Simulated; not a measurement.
# Charge state +1 of O_S in ZnS (F-43m), part 2 of 2

One charge state (+1) of a substitutional impurity in ZnS (F-43m), run in a cell of 54 host atoms with 1 S taken out and 1 O put in.

Plane-wave PAW DFT, r2SCAN; relaxation and single points of a defect supercell at fixed charge in a uniform background.

So far: Set-up; Geometry, r2SCAN.

### 3. Single point on the relaxed structure

Level of this step: plane-wave PAW DFT, r2SCAN; single point of a charged defect supercell on the structure relaxed with r2SCAN; PAW set soft_1.

Defect states can disperse in a cell of this size, so the energy is taken again at a 2×2×2 shifted mesh, on the relaxed structure. This run also reports how far each state near the gap is spread, and the spin density at the nuclei.

The sampling is now a 2×2×2 shifted mesh.

Input file qp1_M1.point/input.yaml:

```yaml
crystal:
  checkpoint: "../qp1_M1.relax.run"
  host: checkpoint
total_charge: 1
basis:
  ecutwfc: 500
  xc_grid: 2
hamiltonian:
  xc: r2scan
  pseudopotentials: { kind: paw, paw: { folder: soft_1 } }
kpoints:
  mp_grid: { grid: [2, 2, 2], shift: [0.5, 0.5, 0.5] }
magnetization:
  spin_polarized: true
  initial_magnetization: 1
  spin_locking: { lock_magnetization: hard }
scf:
  occupations: { method: fermi_dirac, width: 0.01 }
  max_iter: 100
output:
  forces: true
  eigenvalues: true
  charged_corrections:
    epsilon: 6.09
    static_epsilon: 9.21
    defect_position: [0.25, 0.583333, 0.583333]
  eigenstates: { localisation: true }
  populations: true
  efg: {}
  band_densities: [{ bands: [v1, v1] }, { bands: [c1, c1] }]
  write_density: true
  write_potential: true
  volumetric_format: npy
  elf: true
checkpoint:
  read: "../qp1_M1.relax.run"
  write: "../qp1_M1.point.run"
  compress: false
  write_wavefunctions: false
  write_every: 100000
```

On the command line:

```bash
dft run input.yaml --threads 4 --pin off --max-ram 15073MiB --backend cpu --events-out ev --progress --plain --runs-dir out
```

Numbers of over 12 decimals in the logs are rounded to 6 here.

Output:

```text
[...]
crystal.checkpoint: the structure is that of <dir>, a `relax` run, at its step 5: its result, under r2scan at a charge of 1 e; 54 atoms read, 0 with a starting moment; crystal.structure_sha256 for this input is
[...]
Crystal: 54 atoms, lattice volume = 1057.178 Å³
Basis set: ecut = 500 eV, 26813 PW (Γ), exchange–correlation on 180×180×180 points (8 copies of the dense FFT grid, shifted against one another)
Bands: 297, of which v1, the nominal top of the filled ones, is band 243 counted from 1 (242 counted from 0)
Symmetry: 1 space group operations
[...]
k-points: 4 of 8 (time reversal used)
[...]
Stability of the state it starts from, as read at its close in the collinear treatment: not read, because the mixer in use, unlike msr1, does not test its closes by its own steps (another_mixer); its run was given moments
Starting moments: Σ|m| = 1 μB on 54 of 54 sites; this step starts from the density that it was given
[...]
SCF iter   1: F=—  HF=-113969.183278 eV  |F-HF|=—  |Δ(HF+E_count)|=         —  Δρ=1.57e-3 (↑1.05e-3 ↓1.57e-3)  dr2=7.10e-2  dr2_τ=7.26e-4  dr2_m=3.33e-3  M=1.000 μB ∫|m|=1.148 μB  β_m=1.20  ethr=1.46e-5  ⟨swp⟩=12.6  Hψ=20269  notcnv=0  defer=60
[...]
spin=Collinear: Kerker preconditioning applied to the charge; magnetization (m = ρ↑ − ρ↓) channel mixes plain (no charge-response kernel on spin).
SCF iter   2: F=—  HF=-113969.183047 eV  |F-HF|=—  |Δ(HF+E_count)|=   2.31e-4  Δρ=9.95e-4 (↑8.82e-4 ↓9.95e-4)  dr2=4.37e-2  dr2_τ=5.93e-5  dr2_m=1.18e-4  M=1.000 μB ∫|m|=1.146 μB  β_m=1.20  ethr=1.46e-5  ⟨swp⟩=2.9  Hψ=3377  notcnv=0  defer=202  κ⁻¹=1.0e0(r=1)
[...]
SCF iter  12: F=-113969.176276 eV  HF=-113969.176276 eV  |F-HF|=4.55e-9  |Δ(HF+E_count)|=   1.20e-8  Δρ=7.74e-7 (↑6.63e-7 ↓7.74e-7)  dr2=1.72e-8  dr2_τ=2.10e-10  dr2_m=2.96e-10  M=1.000 μB ∫|m|=1.142 μB  ethr=7.01e-12  ⟨swp⟩=8.1  Hψ=14545  notcnv=0
SCF 1 converged in 12 iterations: F = -113969.176276 eV  dr2 = 1.72e-8
[...]
this state was not tested for a lower state beside it, because the mixer in use, unlike msr1, does not test its closes by its own steps (another_mixer; see scf.mixing.algorithm and scf.lower_state_search)
SCF converged after 12 iterations
Magnetization: 1.0000 μB (243.0000 up, 242.0000 down)
Absolute magnetization: 1.1478 μB (∫|ρ↑−ρ↓|, with the PAW one-centre terms)
[...]
Per-site moments (μB) at R_I (Å): [(0.00538117, 0.958208), (0.025418, 0.959219), (0.00503121, 0.961154), [... 51 left out ...]
Free energy (F): -113969.176276 eV
[...]
Internal energy: -113969.171620 eV  (E = F + TS)
E sigma→0 (E₀):  -113969.173948 eV
Entropy (-TS):   -0.004657 eV (-0.086 meV/atom)
Fermi energy:    5.283429 (↑ 6.661290, ↓ 5.228785) eV
[...]
--- Forces (eV/Å), atoms counted from 1 ---
  atom   1  Zn     0.03609205     0.03614807    -0.00383336
  atom   2  S     -0.04709180    -0.04669379     0.01301268
  [... 1 atom left out ...]
  atom   4  S     -0.03691044    -0.03373938    -0.00482236
  [... 3 atoms left out ...]
  atom   8  S     -0.03796112    -0.03655900     0.01066032
  [... 1 atom left out ...]
  atom  10  O     -0.04149769    -0.03039071    -0.01344720
  [... 6 atoms left out ...]
  atom  17  Zn     0.00285540     0.01055510     0.01701120
  [... 4 atoms left out ...]
  atom  22  S     -0.03421641    -0.02078870    -0.01070517
  [... 3 atoms left out ...]
  atom  26  S     -0.02422877    -0.03580903     0.00116129
  [... 2 atoms left out ...]
  atom  29  Zn     0.02019070    -0.00042615     0.02819385
  [... 3 atoms left out ...]
  atom  33  Zn     0.03296730     0.03792656    -0.02167183
  [... 1 atom left out ...]
  atom  35  Zn     0.02600669     0.02750505     0.00346319
  [... 10 atoms left out ...]
  atom  46  S     -0.03057785    -0.03212354    -0.00109079
  [... 8 atoms left out ...]
  max |Σ_I F_I| component: 4.18e-4 eV/Å
--- PAW observables at the nuclei: V_zz in 10²¹ V/m², potentials from the cell's mean, atoms counted from 1 ---
  [... 6 lines on atoms farther from the defect left out ...]
  atom   4  S  V_zz =    +1.584589   η = 0.9705   by run symmetry: allowed
            electrostatic potential = -1632.466935 V   contact ρ = 19866.270655 e/Å³   contact ρ_s (e/Å³): all electrons +0.060030, valence +0.052304
  [... 6 lines on atoms farther from the defect left out ...]
  atom   8  S  V_zz =    +1.575900   η = 0.9353   by run symmetry: allowed
[...]
atom  10  O  V_zz =    -0.040843   η = 0.8038   by run symmetry: allowed
[...]
atom  17  Zn V_zz =    -1.440572   η = 0.2578   by run symmetry: allowed
[...]
atom  22  S  V_zz =    +1.832581   η = 0.6343   by run symmetry: allowed
[...]
atom  26  S  V_zz =    +1.831552   η = 0.6315   by run symmetry: allowed
[...]
atom  29  Zn V_zz =    -1.327853   η = 0.3034   by run symmetry: allowed
[...]
atom  33  Zn V_zz =    -1.130045   η = 0.3057   by run symmetry: allowed
[...]
atom  35  Zn V_zz =    -1.901417   η = 0.0990   by run symmetry: allowed
[...]
atom  46  S  V_zz =    +1.581946   η = 0.9833   by run symmetry: allowed
[...]
--- Charged-cell corrections in eV (Makov–Payne, q = +1.000 e, ε = 6.090 of the electrons, 9.210 with the ions) ---
[...]
E_corr1          = +0.335193  (monopole, q²α_M/2εL)
  F Makov-Payne    = n/a  (the rows are of the electrons' constant alone; dft place-levels tells what screens the charge)
[...]
--- Band table (eV; the first three rows and the last of 8) ---
[...]
[... further k-points left out ...]
--- Löwdin populations: 54 sites ---
  site symbol       q [e]    m [muB]
     0     Zn     10.6701     0.0010
     1      S      7.1024     0.0391
  [... 1 atom left out ...]
     3      S      7.1043     0.0374
  [... 3 atoms left out ...]
     7      S      7.1048     0.0359
  [... 1 atom left out ...]
     9      O      7.2659     0.0074
  [... 6 atoms left out ...]
    16     Zn     10.6477     0.0000
  [... 4 atoms left out ...]
    21      S      7.1067     0.0326
  [... 3 atoms left out ...]
    25      S      7.1072     0.0304
  [... 2 atoms left out ...]
    28     Zn     10.6480     0.0000
  [... 3 atoms left out ...]
    32     Zn     10.6483     0.0000
  [... 1 atom left out ...]
    34     Zn     10.6469    -0.0000
  [... 10 atoms left out ...]
    45      S      7.1043     0.0374
  [... 8 atoms left out ...]
  spilling = 0.010241 (of n_electrons = 485.000000)
--- Band densities, each state counted as filled ---
  window                                       electrons  max residual (eV)  cut levels
  bands: [v1, v1]                    1.000000 + 1.000000             3.3e-5           0
  bands: [c1, c1]                    1.000000 + 1.000000             1.4e-4           0
```

Elapsed: 7.1 min, on 4 threads of Arm Neoverse V2, shared host; peak memory 8.1 GiB.

The column dr2 measures how far the density is from self-consistency, as an energy; F and HF (Harris–Foulkes) agree once it is small.

Under r2SCAN at a 2×2×2 shifted mesh the largest force component on this structure is 0.05 eV/Å.

From eigenstates.tsv, first k-point; energies on the run's zero. The participation number counts the atoms that a state is spread over, of 54; bands count from 0.

| spin | band | energy (eV) | occupation | participation | largest share on | share |
| --- | --- | --- | --- | --- | --- | --- |
| down | 235 | 4.775 | 1.00 | 31.4 | S30 | 0.07 |
| down | 236 | 4.779 | 1.00 | 31.1 | S34 | 0.08 |
| down | 237 | 4.816 | 1.00 | 34.8 | S52 | 0.05 |
| down | 238 | 4.878 | 1.00 | 41.6 | S38 | 0.04 |
| down | 239 | 4.987 | 1.00 | 38.7 | S4 | 0.04 |
| down | 240 | 5.002 | 1.00 | 38.7 | S52 | 0.04 |
| down | 241 | 5.383 | 0.00 | 39.1 | S50 | 0.04 |
| down | 242 | 5.394 | 0.00 | 38.7 | S42 | 0.04 |
| down | 243 | 7.991 | 0.00 | 21.8 | O10 | 0.09 |
| down | 244 | 9.025 | 0.00 | 48.3 | Zn37 | 0.03 |
| down | 245 | 9.441 | 0.00 | 41.6 | Zn31 | 0.04 |
| up | 237 | 4.764 | 1.00 | 35.1 | S52 | 0.05 |
| up | 238 | 4.862 | 1.00 | 41.7 | S38 | 0.04 |
| up | 239 | 4.938 | 1.00 | 38.7 | S4 | 0.04 |
| up | 240 | 4.949 | 1.00 | 38.7 | S52 | 0.04 |
| up | 241 | 5.329 | 1.00 | 39.3 | S50 | 0.04 |
| up | 242 | 5.336 | 1.00 | 39.0 | S42 | 0.04 |
| up | 243 | 7.982 | 0.00 | 21.8 | O10 | 0.09 |
| up | 244 | 9.017 | 0.00 | 48.3 | Zn37 | 0.03 |
| up | 245 | 9.441 | 0.00 | 41.5 | Zn31 | 0.04 |
| up | 246 | 9.498 | 0.00 | 35.9 | Zn35 | 0.08 |
| up | 247 | 9.711 | 0.00 | 47.7 | Zn33 | 0.04 |

Löwdin populations of the atoms near the centre, and their excess over far atoms of the same element, which can also hold differences between inequivalent host sites (the log counts sites from 0):

| atom | distance from the centre (Å) | electrons | excess |
| --- | --- | --- | --- |
| O10 | 0.01 | 7.266 | - |
| Zn35 | 2.06 | 10.647 | -0.026 |
| Zn17 | 2.07 | 10.648 | -0.025 |
| Zn29 | 2.07 | 10.648 | -0.024 |
| Zn33 | 2.07 | 10.648 | -0.024 |
| S8 | 3.74 | 7.105 | 0.002 |
| S4 | 3.75 | 7.104 | 0.002 |
| S46 | 3.75 | 7.104 | 0.002 |

The atoms' spheres hold 0.77 of the 1 μB, none over 0.04 μB.

Isotropic hyperfine couplings from the contact spin densities (Fermi contact term with core polarisation, no dipolar part), the largest:

| atom | isotope | distance from the centre (Å) | contact spin density (e/Å³) | A (MHz) |
| --- | --- | --- | --- | --- |
| Zn37 | 67Zn | 7.00 | -0.184 | -7.6 |
| Zn1 | 67Zn | 7.00 | -0.177 | -7.4 |
| Zn43 | 67Zn | 7.00 | -0.177 | -7.4 |
| Zn39 | 67Zn | 7.00 | -0.177 | -7.4 |
| Zn11 | 67Zn | 4.46 | -0.166 | -6.9 |
| Zn9 | 67Zn | 6.99 | -0.164 | -6.8 |
| Zn15 | 67Zn | 4.46 | -0.162 | -6.7 |
| Zn27 | 67Zn | 4.46 | -0.162 | -6.7 |
| Zn5 | 67Zn | 4.46 | -0.160 | -6.6 |
| Zn47 | 67Zn | 4.46 | -0.160 | -6.6 |

Spin density in the ac plane at fractional y = 0.583, through the centre, with atoms of S and O within 0.45 Å of it.

Ten even steps from '0' (-0.32 × 1e-3 e/Å³) to '9' (9.30 × 1e-3 e/Å³), each cell a mean:
```
00002695100000027951000000144310
00001474021000013521210000123111
20000010277200000114851000011124
31000000278410000015862100001245
21000000023210000001221000000012
00000000000000000000000000000000
00000000000000011100000000111000
00000000000000135520000000355200
00000034100000038961000000279620
00000029820000013310100000023101
31000001782000000025731000000266
52000000121000000027952000000379
21000000000000000001321000000023
00000000000000000000000000000000
00000110000000011000000000110000
00002442000000023210000001353100
00002695100000024531000001498310
00001353033100002201210000244112
31000010288310000123420000011267
52000000157410000013321000000268
21000000012110000000110000000023
00000000000000000000000000000000
00000100000000011100000000000000
00001331000000024420000000121100
```
Columns run along a (11.4 Å), rows up along c (11.4 Å). Atoms in or near the plane, at fractional coordinates: S at (0.25, 0.26), O at (0.25, 0.58), S at (0.25, 0.91), S at (0.58, 0.25), S at (0.58, 0.58), S at (0.58, 0.92), S at (0.92, 0.25), S at (0.92, 0.58), S at (0.92, 0.91).

Valence density in the ac plane at fractional y = 0.583, through the centre, with atoms of S and O within 0.45 Å of it. It is the smooth field of the valence electrons, not physical close to the nuclei.

Ten steps, logarithmic in the rise over the least value, from '0' (0.0 e/Å³) to '9' (6.4 e/Å³), each cell a mean:
```
33334565554333345655543333456554
43223565465322245645643222465455
53112355555421124555653211245556
53100135565421002355653200124566
43100012444321000124443200001344
33210001233321000012333210000123
45421111235432222222344322222223
45543344335653344444345433444433
44443578754444345655433333456554
43222479985322345545543222455456
53211258986311124555653111245556
53100024665310002455553100024555
43100001233310000124443100001344
33210011234431100112333210001123
44322222235653222222344322222223
45433455444444344544345433444433
33334565654333346655543333566654
42223565455321245545643223465455
53111355555421124555653111245556
43100124555421001355553100024565
42100002344321000123443100001344
33110001233321000012333210001123
44322222234442222222344322222223
45433444334444334444345433344433
```
Columns run along a (11.4 Å), rows up along c (11.4 Å). Atoms in or near the plane, at fractional coordinates: S at (0.25, 0.26), O at (0.25, 0.58), S at (0.25, 0.91), S at (0.58, 0.25), S at (0.58, 0.58), S at (0.58, 0.92), S at (0.92, 0.25), S at (0.92, 0.58), S at (0.92, 0.91).

ELF in the ac plane at fractional y = 0.583, through the centre, with atoms of S and O within 0.45 Å of it. It is the smooth field of the valence electrons, not physical close to the nuclei.

Values, 13 rows by 16 columns, each cell a mean:
```
0.36 0.18 0.73 0.56 0.61 0.52 0.17 0.53 0.72 0.44 0.68 0.23 0.28 0.82 0.46 0.70
0.72 0.19 0.40 0.65 0.44 0.79 0.34 0.21 0.68 0.47 0.72 0.53 0.13 0.59 0.56 0.53
0.56 0.21 0.05 0.34 0.60 0.62 0.28 0.03 0.16 0.49 0.59 0.40 0.07 0.08 0.40 0.64
0.14 0.12 0.13 0.18 0.13 0.14 0.14 0.33 0.47 0.30 0.15 0.14 0.20 0.46 0.39 0.19
0.24 0.13 0.37 0.74 0.54 0.16 0.15 0.60 0.75 0.68 0.49 0.16 0.29 0.82 0.63 0.69
0.69 0.19 0.25 0.69 0.66 0.56 0.12 0.41 0.69 0.24 0.72 0.41 0.17 0.67 0.40 0.46
0.67 0.21 0.04 0.23 0.47 0.40 0.10 0.06 0.36 0.70 0.77 0.48 0.06 0.16 0.58 0.76
0.19 0.14 0.24 0.29 0.15 0.12 0.12 0.23 0.27 0.20 0.19 0.17 0.14 0.24 0.21 0.18
0.16 0.19 0.70 0.75 0.65 0.23 0.15 0.58 0.77 0.69 0.32 0.15 0.31 0.78 0.73 0.47
0.53 0.17 0.65 0.48 0.33 0.72 0.22 0.50 0.65 0.22 0.73 0.32 0.26 0.78 0.26 0.59
0.72 0.19 0.19 0.62 0.73 0.80 0.37 0.10 0.56 0.73 0.79 0.51 0.08 0.38 0.70 0.74
0.32 0.13 0.07 0.13 0.28 0.32 0.19 0.07 0.11 0.27 0.32 0.23 0.08 0.08 0.21 0.34
0.15 0.17 0.55 0.60 0.36 0.15 0.15 0.43 0.66 0.52 0.19 0.15 0.24 0.60 0.57 0.27
```
Columns run along a (11.4 Å), rows up along c (11.4 Å). Atoms in or near the plane, at fractional coordinates: S at (0.25, 0.26), O at (0.25, 0.58), S at (0.25, 0.91), S at (0.58, 0.25), S at (0.58, 0.58), S at (0.58, 0.92), S at (0.92, 0.25), S at (0.92, 0.58), S at (0.92, 0.91).

From the caveats of place-levels on the r2SCAN run of this state at a 2×2×2 shifted mesh, each cut to its opening words:

- charge +1 (1 μB): it parts from the run at its places by a charge that spreads by about 3.5 Å along one vector (1.6 Å or more is wide), by its potential at epsilon 6.09, taken [...]
- charge +1 (1 μB): a band-filling correction moves a carrier to the host's band edge, which changes its energy by -0.268 eV
- charge +1 (1 μB): its moments are held at its close (magnetization.spin_locking), by a field of 0.054 eV a Bohr magneton, and its energy and levels are of the state that this [...]
- charge +1 (1 μB): flagged: stability check not made

### 4. Results

- charge: +1
- total moment: 1.00 μB, locked in the input
- energy gained in the first finished relaxation of this state as set up: 1.51 eV, from the randomly displaced start
- largest displacement from the ideal sites: 0.27 Å
- neighbours of O10: Zn 2.05, Zn 2.07, Zn 2.07, Zn 2.08, S 3.75, S 3.75, S 3.75, S 3.75, S 3.75, S 3.75, S 3.75, S 3.76, S 3.76, S 3.76 Å
- move of O10 off its site: 0.01 Å
- states at the filling edge: filled in part

At charge +1 the cell relaxes by 1.51 eV from its start (a figure that depends in part on that start) in its first finished relaxation; after the last one (r2SCAN) atoms stand up to 0.27 Å from the ideal sites. place-levels (r2SCAN) holds charge +1 at 1 μB, and puts (+1/0) at 0.00 eV (with band filling) above the valence top, with a gap of 2.70 eV. The energy fell by 1.514 eV from the randomly displaced start; against the sites as typed, Zn35 ends farthest off, by 0.27 Å, once the mean shift is taken out. Against a neutral run at the same places, place-levels reads the difference in charge as wide (3.46 Å where it is widest against the cell, wide from 1.62 Å); the carrier so read can be that of either run. Under r2SCAN at a 2×2×2 shifted mesh, some levels at the filling edge are filled in part, under a smearing of 0.01 eV. Under r2SCAN at a 2×2×2 shifted mesh, the place-levels run that reads this state adds a band-filling term of -0.27 eV, which it does where it finds carriers beyond a band edge of the host. Under r2SCAN the spin or a carrier reads as spread out; as far as it is, those hyperfine couplings shrink as the cell grows and aren't those of a centre alone. Keep in mind: r2SCAN makes the gap too small and tends to spread out bound carriers.

[Logs are printed without paths, hosts, clocks, repeated set-up lines and the standing remarks that a program may print on its own settings, such as how far it seeks lower states.]

[Hosts, paths, dates, database ids (printed as entryN), source tags and the programs' standing remarks are cut or masked in the printed files.]

[A defect's name tells the site on which it was built; relaxed atoms can leave that site.]

[For some hosts the program warned that the k-mesh of the response run may be too coarse for force constants and the static dielectric constant; such warnings are not shown here.]
